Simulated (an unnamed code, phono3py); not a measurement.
# HgS (Cinnabar, P3_221): solver, mesh and scattering choices in phono3py, part 5 of 6

Wanted: the sensitivity of κ of HgS (Cinnabar) to the choices of the transport step.

The unnamed code and phono3py 4.10.0; DFT PBE, scalar-relativistic, plane waves, PAW (the session's first sound run).

So far, κ at 300 K (W/m/K): step 3 (relaxation-time solution) 1.86; step 16 (solver LBTE) 1.91; step 17 (solver RTA with coherences (SMM19)) 1.91; step 18 (delta function Gaussian, sigma 0.03 THz) 1.86; step 19 (delta function Gaussian, sigma 0.2 THz) 1.88.

### 21. Without the dipole term, third order supercell 2×2×1, supercell 2×2×1

Level of this step: DFT PBE, scalar-relativistic, plane waves, PAW; phono3py on the unnamed code's force constants (phono3py).

Dropping the dipole term tests how much its part of the interpolation matters for κ.

Contents of phono3py.yaml:

```yaml
phono3py:
  version: "4.10.0"
  frequency_unit_conversion_factor: 15.633302
  symmetry_tolerance: 1.00000e-05

physical_unit:
  atomic_mass: "AMU"
  length: "angstrom"

space_group:
  type: "P3_221"
  number: 154
  Hall_symbol: "P 32 2\""

primitive_matrix:
- [  1.000000000000000,  0.000000000000000,  0.000000000000000 ]
- [  0.000000000000000,  1.000000000000000,  0.000000000000000 ]
- [  0.000000000000000,  0.000000000000000,  1.000000000000000 ]

supercell_matrix:
- [   2,   0,   0 ]
- [   0,   2,   0 ]
- [   0,   0,   1 ]

# [primitive_cell block left out]
unit_cell:
  lattice:
  - [     4.465201924797706,     0.000000000000000,     0.000000000000000 ] # a
  - [    -2.232600962398853,     3.866978299901986,     0.000000000000000 ] # b
  - [     0.000000000000000,     0.000000000000000,     9.758951253899999 ] # c
  points:
  - symbol: Hg # 1
    coordinates: [  0.769325661200000,  0.000000000000000,  0.666666666666667 ]
    mass: 200.592000
    reduced_to: 1
  - symbol: Hg # 2
    coordinates: [  0.000000000000000,  0.769325661200000,  0.333333333333333 ]
    mass: 200.592000
    reduced_to: 2
  - symbol: Hg # 3
    coordinates: [  0.230674338800000,  0.230674338800000,  0.000000000000000 ]
    mass: 200.592000
    reduced_to: 3
  - symbol: S # 4
    coordinates: [  0.446774780700000,  0.000000000000000,  0.166666666666667 ]
    mass: 32.060000
    reduced_to: 4
  - symbol: S # 5
    coordinates: [  0.000000000000000,  0.446774780700000,  0.833333333333333 ]
    mass: 32.060000
    reduced_to: 5
  - symbol: S # 6
    coordinates: [  0.553225219300000,  0.553225219300000,  0.500000000000000 ]
    mass: 32.060000
    reduced_to: 6

# [supercell block left out]
phonon_supercell_matrix:
- [   2,   0,   0 ]
- [   0,   2,   0 ]
- [   0,   0,   1 ]

# [phonon_primitive_cell block left out]
# [phonon_supercell block left out]
nac:
  born_effective_charge:
  - # 1 (Hg)
    - [  0.925609239856292,  0.000000000000000,  0.000000000000000 ]
    - [  0.000000000000000,  1.883785317413608,  0.145232903355379 ]
    - [  0.000000000000000,  0.914338916638831,  2.049725641211024 ]
  - # 2 (Hg)
    - [  1.644241298024280,  0.414902412231582, -0.125775383771129 ]
    - [  0.414902412231582,  1.165153259245621, -0.072616451677690 ]
    - [ -0.791840729477970, -0.457169458319416,  2.049725641211024 ]
  - # 3 (Hg)
    - [  1.644241298024280, -0.414902412231582,  0.125775383771129 ]
    - [ -0.414902412231582,  1.165153259245621, -0.072616451677690 ]
    - [  0.791840729477970, -0.457169458319416,  2.049725641211024 ]
  - # 4 (S)
    - [ -1.339485540350419,  0.000000000000000,  0.000000000000000 ]
    - [  0.000000000000000, -1.469909016919481, -0.007623402417576 ]
    - [  0.000000000000000,  0.199573763225064, -2.049725641211025 ]
  - # 5 (S)
    - [ -1.437303147777216, -0.056475021979346,  0.006602060156892 ]
    - [ -0.056475021979346, -1.372091409492684,  0.003811701208788 ]
    - [ -0.172835948881766, -0.099786881612532, -2.049725641211026 ]
  - # 6 (S)
    - [ -1.437303147777216,  0.056475021979346, -0.006602060156892 ]
    - [  0.056475021979346, -1.372091409492684,  0.003811701208788 ]
    - [  0.172835948881766, -0.099786881612532, -2.049725641211025 ]
  dielectric_constant:
    - [  5.557940479232872,  0.000000000000000,  0.000000000000000 ]
    - [  0.000000000000000,  5.557940479232870,  0.000000000000000 ]
    - [  0.000000000000000,  0.000000000000000,  7.710251216933109 ]
  unit_conversion_factor: 14.399645
```

Launch:

```sh
phono3py phono3py.yaml --mesh 13 13 5 --br --isotope --nonac --ts 100 300 600
```

Log:

```text
Rust backend (phonors) using rayon (8 threads).
Running in phono3py.load mode.
Spglib version 2.8.0
----------------------------- General settings -----------------------------
Run mode: conductivity-RTA
HDF5 data compression filter: gzip
Crystal structure was read from "phono3py.yaml".
Supercell (dim): [2 2 1]
Phonon supercell (dim-fc2): [2 2 1]
Primitive matrix:
  [1. 0. 0.]
  [0. 1. 0.]
  [0. 0. 1.]
Spacegroup: P3_221 (154)
Use -v option to watch primitive cell, unit cell, and supercell structures.
fc3 was read from "fc3.hdf5".
fc2 was read from "fc2.hdf5".
----------------------------- Force constants ------------------------------
Max drift of fc3: 0.00000300 (xxx) 0.00000300 (xxx) 0.00000300 (xxx)
Max drift of fc2: 0.00000500 (yy) 0.00000500 (yy)
--------------------------- Calculation settings ---------------------------
BZ integration: Tetrahedron-method
Temperature:  100.0  300.0  600.0
Cutoff frequency: 0.01
Mesh sampling: [ 13 13 5 ]
Generating grid system ... [ 13 13 5 ]
fc3-r2q-transformation over three atoms: True
--------------------------- Phonon calculations ----------------------------
Running harmonic phonon calculations...
-------------------- Lattice thermal conductivity (RTA) --------------------
Running heat capacity calculations...
Running velocity calculations...
Running isotope scattering calculations with tetrahedron method...
======================= Grid point 0 (1/91) =======================
q-point: ( 0.00  0.00  0.00)
Boundary mean free path (millimeter): 1000.000
Mass variance parameters: 6.53e-05 6.53e-05 6.53e-05 1.65e-04 1.65e-04 1.65e-04
Number of triplets: 91
Frequency     group velocity (x, y, z)     |gv|
   0.001   (   0.000    0.000    0.000)    0.000
   0.001   (   0.000    0.000    0.000)    0.000
   0.002   (   0.000    0.000    0.000)    0.000
   1.015   (   0.000    0.000    0.000)    0.000
   1.168   (   0.000    0.000   -0.000)    0.000
   1.168   (   0.000    0.000    0.000)    0.000
   1.477   (   0.000    0.000    0.000)    0.000
   2.326   (   0.000    0.000   -0.000)    0.000
   2.326   (   0.000    0.000    0.000)    0.000
   2.354   (   0.000    0.000    0.000)    0.000
   2.816   (   0.000    0.000    0.000)    0.000
   2.816   (   0.000    0.000    0.000)    0.000
   8.098   (   0.000    0.000    0.000)    0.000
   8.715   (   0.000    0.000    0.000)    0.000
   8.715   (   0.000    0.000    0.000)    0.000
  10.151   (   0.000    0.000    0.000)    0.000
[...]
======================= Grid point 1 (2/91) =======================
q-point: ( 0.08  0.00  0.00)
Boundary mean free path (millimeter): 1000.000
Mass variance parameters: 6.53e-05 6.53e-05 6.53e-05 1.65e-04 1.65e-04 1.65e-04
Number of triplets: 231
Frequency     group velocity (x, y, z)     |gv|
[...]
[88 grid points left out]
======================= Grid point 420 (91/91) =======================
q-point: ( 0.31  0.31  0.40)
Boundary mean free path (millimeter): 1000.000
Mass variance parameters: 6.53e-05 6.53e-05 6.53e-05 1.65e-04 1.65e-04 1.65e-04
Number of triplets: 423
Frequency     group velocity (x, y, z)     |gv|
[...]
3.282   (  -0.447   -0.611   -7.327)    7.366
   3.605   (   0.236    0.544   -1.800)    1.895
   8.654   (   0.799    1.424    4.091)    4.404
   8.766   (   0.017   -0.036   -4.900)    4.900
   9.355   (   0.123    0.200    7.858)    7.861
   9.642   (   0.095    0.200   -8.101)    8.104
  10.291   (   0.126    0.025    5.086)    5.088
  10.384   (  -0.231   -0.221   -3.541)    3.555
=================== End of collection of collisions ===================
----------- Thermal conductivity (W/m-k) with tetrahedron method -----------
#  T(K)        xx         yy         zz         yz         xz         xy
  100.0       2.937      2.937      4.253      0.000      0.000     -0.000
  300.0       0.977      0.977      1.600      0.000      0.000     -0.000
  600.0       0.490      0.490      0.827      0.000      0.000     -0.000

Thermal conductivity related properties were written into
"kappa-m13135.hdf5".
Summary of calculation was written in "phono3py.yaml".
```

Wall time 5.2 s (8 threads of Arm Neoverse V1, shared host); peak memory 0.09 GiB.

Numbers from this step:

```yaml
kappa_at_300_k: 1.185 W/m/K
kappa_xx_yy_zz_at_300_k: 0.9773, 0.9773, 1.6 W/m/K
```

W/m/K. Kappa, by row:

```csv
T (K),xx,yy,zz,yz,xz,xy
100,2.937,2.937,4.253,0,0,0
300,0.9773,0.9773,1.6,0,0,0
600,0.4902,0.4902,0.8268,0,0,0
```

κ at 300 K goes from 1.86 to 1.19 W/(m K). Only the interpolation between the solved wavevectors changes, and the fewer these are, the more it matters.

### 22. A changed mass, third order supercell 2×2×1, supercell 2×2×1

Changing one mass at fixed force constants separates the effect of mass from that of bonding.

phono3py.yaml is that of step 21.

Launch:

```sh
phono3py phono3py.yaml --mesh 13 13 5 --br --mass 601.776 601.776 601.776 32.060 32.060 32.060 --ts 100 300 600
```

Log:

```text
[banner, memory and clock lines left out]
Rust backend (phonors) using rayon (8 threads).
Running in phono3py.load mode.
Spglib version 2.8.0
----------------------------- General settings -----------------------------
Run mode: conductivity-RTA
HDF5 data compression filter: gzip
Crystal structure was read from "phono3py.yaml".
Supercell (dim): [2 2 1]
Phonon supercell (dim-fc2): [2 2 1]
Primitive matrix:
  [1. 0. 0.]
  [0. 1. 0.]
  [0. 0. 1.]
Spacegroup: P3_221 (154)
Use -v option to watch primitive cell, unit cell, and supercell structures.
NAC parameters were read from "phono3py.yaml".
fc3 was read from "fc3.hdf5".
fc2 was read from "fc2.hdf5".
----------------------------- Force constants ------------------------------
Max drift of fc3: 0.00000300 (xxx) 0.00000300 (xxx) 0.00000300 (xxx)
Max drift of fc2: 0.00000500 (yy) 0.00000500 (yy)
--------------------------- Calculation settings ---------------------------
Non-analytical term correction (NAC): True
NAC unit conversion factor:  14.39964
BZ integration: Tetrahedron-method
Temperature:  100.0  300.0  600.0
Cutoff frequency: 0.01
Mesh sampling: [ 13 13 5 ]
Generating grid system ... [ 13 13 5 ]
fc3-r2q-transformation over three atoms: True
--------------------------- Phonon calculations ----------------------------
  PRB 50, 13035(R) (1994), PRB 55, 10355 (1997)
  G-cutoff distance: 0.75, Number of G-points: 309, Lambda: 0.20
Running harmonic phonon calculations...
-------------------- Lattice thermal conductivity (RTA) --------------------
Running heat capacity calculations...
Running velocity calculations...
======================= Grid point 0 (1/91) =======================
q-point: ( 0.00  0.00  0.00)
Boundary mean free path (millimeter): 1000.000
Number of triplets: 91
Frequency     group velocity (x, y, z)     |gv|
   0.000   (   0.000    0.000    0.000)    0.000
   0.001   (   0.000    0.000    0.000)    0.000
   0.001   (   0.000    0.000    0.000)    0.000
   0.613   (  -0.000    0.000   -0.000)    0.000
   0.687   (   0.000    0.000    0.000)    0.000
   0.687   (   0.000    0.000    0.000)    0.000
   0.855   (   0.000    0.000    0.000)    0.000
   1.480   (   0.000    0.000    0.000)    0.000
   1.480   (   0.000    0.000   -0.000)    0.000
   2.305   (  -0.000    0.000    0.000)    0.000
   2.591   (   0.000    0.000   -0.000)    0.000
   2.591   (   0.000    0.000   -0.000)    0.000
   8.077   (   0.000    0.000    0.000)    0.000
   8.389   (   0.000    0.000    0.000)    0.000
   8.389   (   0.000    0.000    0.000)    0.000
   9.455   (   0.000    0.000    0.000)    0.000
[...]
======================= Grid point 1 (2/91) =======================
q-point: ( 0.08  0.00  0.00)
Boundary mean free path (millimeter): 1000.000
Number of triplets: 231
Frequency     group velocity (x, y, z)     |gv|
[...]
[88 grid points left out]
======================= Grid point 420 (91/91) =======================
q-point: ( 0.31  0.31  0.40)
Boundary mean free path (millimeter): 1000.000
Number of triplets: 423
Frequency     group velocity (x, y, z)     |gv|
[...]
3.117   (  -0.146   -0.442   -5.463)    5.482
   3.463   (   0.243    0.504    0.319)    0.644
   8.561   (   0.802    1.352    2.168)    2.678
   8.632   (  -0.104   -0.132   -2.590)    2.595
   8.874   (  -0.045   -0.078    1.356)    1.359
   9.416   (   0.049    0.115   -1.326)    1.332
   9.702   (   0.013   -0.118    3.687)    3.689
   9.771   (  -0.068   -0.018   -2.853)    2.854
=================== End of collection of collisions ===================
----------- Thermal conductivity (W/m-k) with tetrahedron method -----------
#  T(K)        xx         yy         zz         yz         xz         xy
  100.0       2.809      2.809      6.870      0.000     -0.000     -0.000
  300.0       0.924      0.924      2.275      0.000     -0.000     -0.000
  600.0       0.462      0.462      1.139      0.000     -0.000     -0.000

Thermal conductivity related properties were written into
"kappa-m13135.hdf5".
Summary of calculation was written in "phono3py.yaml".
```

The job ended after 4.1 s (8 threads; peak memory 0.09 GiB).

This step gave:

* κ at 300 K: 1.375 W/m/K
* κ xx, yy, zz at 300 K: 0.9245, 0.9245, 2.275 W/m/K

W/m/K. Kappa, by row:

```csv
T (K),xx,yy,zz,yz,xz,xy
100,2.809,2.809,6.87,0,0,0
300,0.9245,0.9245,2.275,0,0,0
600,0.4622,0.4622,1.139,0,0,0
```

Without isotope scattering in either run, κ at 300 K goes from 1.91 to 1.38 W/(m K).

### 23. Mass disorder, third order supercell 2×2×1, supercell 2×2×1

A typed mass variance takes the place of the natural one on the sites of one element, as a model of more or less disorder.

phono3py.yaml is that of step 22.

Launch:

```sh
phono3py phono3py.yaml --mesh 13 13 5 --br --isotope --mv 6.525e-05 6.525e-05 6.525e-05 0.003 0.003 0.003 --ts 100 150 200 300 400 500 600 800
```

Log:

```text
[banner, memory and clock lines left out]
Rust backend (phonors) using rayon (8 threads).
Running in phono3py.load mode.
Spglib version 2.8.0
----------------------------- General settings -----------------------------
Run mode: conductivity-RTA
HDF5 data compression filter: gzip
Crystal structure was read from "phono3py.yaml".
Supercell (dim): [2 2 1]
Phonon supercell (dim-fc2): [2 2 1]
Primitive matrix:
  [1. 0. 0.]
  [0. 1. 0.]
  [0. 0. 1.]
Spacegroup: P3_221 (154)
Use -v option to watch primitive cell, unit cell, and supercell structures.
NAC parameters were read from "phono3py.yaml".
fc3 was read from "fc3.hdf5".
fc2 was read from "fc2.hdf5".
----------------------------- Force constants ------------------------------
Max drift of fc3: 0.00000300 (xxx) 0.00000300 (xxx) 0.00000300 (xxx)
Max drift of fc2: 0.00000500 (yy) 0.00000500 (yy)
--------------------------- Calculation settings ---------------------------
Non-analytical term correction (NAC): True
NAC unit conversion factor:  14.39964
BZ integration: Tetrahedron-method
Temperature:  100.0  150.0  200.0  300.0  400.0 ... 800.0
Cutoff frequency: 0.01
Mesh sampling: [ 13 13 5 ]
Generating grid system ... [ 13 13 5 ]
fc3-r2q-transformation over three atoms: True
--------------------------- Phonon calculations ----------------------------
  PRB 50, 13035(R) (1994), PRB 55, 10355 (1997)
  G-cutoff distance: 0.75, Number of G-points: 309, Lambda: 0.20
Running harmonic phonon calculations...
-------------------- Lattice thermal conductivity (RTA) --------------------
Running heat capacity calculations...
Running velocity calculations...
Running isotope scattering calculations with tetrahedron method...
======================= Grid point 0 (1/91) =======================
q-point: ( 0.00  0.00  0.00)
Boundary mean free path (millimeter): 1000.000
Mass variance parameters: 6.53e-05 6.53e-05 6.53e-05 3.00e-03 3.00e-03 3.00e-03
Number of triplets: 91
Frequency     group velocity (x, y, z)     |gv|
   0.001   (   0.000    0.000    0.000)    0.000
   0.001   (   0.000    0.000   -0.000)    0.000
   0.002   (   0.000   -0.000    0.000)    0.000
   1.015   (   0.000    0.000    0.000)    0.000
   1.168   (   0.000    0.000    0.000)    0.000
   1.168   (   0.000    0.000    0.000)    0.000
   1.477   (   0.000    0.000   -0.000)    0.000
   2.326   (   0.000    0.000   -0.000)    0.000
   2.326   (   0.000    0.000   -0.000)    0.000
   2.354   (  -0.000    0.000    0.000)    0.000
   2.816   (   0.000    0.000   -0.000)    0.000
   2.816   (   0.000    0.000    0.000)    0.000
   8.098   (   0.000    0.000    0.000)    0.000
   8.715   (   0.000    0.000    0.000)    0.000
   8.715   (   0.000    0.000    0.000)    0.000
  10.151   (   0.000    0.000    0.000)    0.000
[...]
======================= Grid point 1 (2/91) =======================
q-point: ( 0.08  0.00  0.00)
Boundary mean free path (millimeter): 1000.000
Mass variance parameters: 6.53e-05 6.53e-05 6.53e-05 3.00e-03 3.00e-03 3.00e-03
Number of triplets: 231
Frequency     group velocity (x, y, z)     |gv|
[...]
[88 grid points left out]
======================= Grid point 420 (91/91) =======================
q-point: ( 0.31  0.31  0.40)
Boundary mean free path (millimeter): 1000.000
Mass variance parameters: 6.53e-05 6.53e-05 6.53e-05 3.00e-03 3.00e-03 3.00e-03
Number of triplets: 423
Frequency     group velocity (x, y, z)     |gv|
[...]
3.261   (  -0.085   -0.286   -8.406)    8.411
   3.558   (   0.180    0.456   -2.678)    2.722
   8.619   (   0.677    1.137    4.151)    4.357
   8.736   (  -0.271   -0.435   -5.083)    5.109
   9.360   (  -0.069   -0.016    8.095)    8.095
   9.662   (   0.105    0.107   -7.900)    7.902
  10.295   (   0.109    0.070    5.456)    5.458
  10.394   (  -0.032    0.041   -3.943)    3.943
=================== End of collection of collisions ===================
----------- Thermal conductivity (W/m-k) with tetrahedron method -----------
#  T(K)        xx         yy         zz         yz         xz         xy
  100.0       3.918      3.918      7.471      0.000      0.000     -0.000
  150.0       2.569      2.569      5.032      0.000      0.000     -0.000
  200.0       1.918      1.918      3.819      0.000      0.000     -0.000
  300.0       1.279      1.279      2.601      0.000      0.000     -0.000
  400.0       0.963      0.963      1.983      0.000      0.000     -0.000
  500.0       0.773      0.773      1.608      0.000      0.000     -0.000
  600.0       0.646      0.646      1.354      0.000      0.000     -0.000
  800.0       0.487      0.487      1.032      0.000      0.000     -0.000

Thermal conductivity related properties were written into
"kappa-m13135.hdf5".
Summary of calculation was written in "phono3py.yaml".
```

The job ended after 5.4 s (8 threads; peak memory 0.09 GiB; 34 s of CPU time).

Numbers from this step:

* κ at 300 K: 1.72 W/m/K
* κ xx, yy, zz at 300 K: 1.279, 1.279, 2.601 W/m/K

W/m/K. Kappa, by row:

```csv
T (K),xx,yy,zz,yz,xz,xy
100,3.918,3.918,7.471,0,0,0
150,2.569,2.569,5.032,0,0,0
200,1.918,1.918,3.819,0,0,0
300,1.279,1.279,2.601,0,0,0
400,0.9627,0.9627,1.983,0,0,0
500,0.7729,0.7729,1.608,0,0,0
600,0.6461,0.6461,1.354,0,0,0
800,0.487,0.487,1.032,0,0,0
```

κ at 300 K goes from 1.86 in the base run to 1.72 W/(m K).

(Part 5 of 6 ends here.)

[Logs are printed without paths, hosts, clocks, repeated set-up lines and the standing remarks that a program may print on its own settings, such as how far it seeks lower states.]

[Hosts, paths, dates, database ids (printed as entryN), source tags and the programs' standing remarks are cut or masked in the printed files.]

[A step with changed settings may run another functional than the one named; its input shows which.]
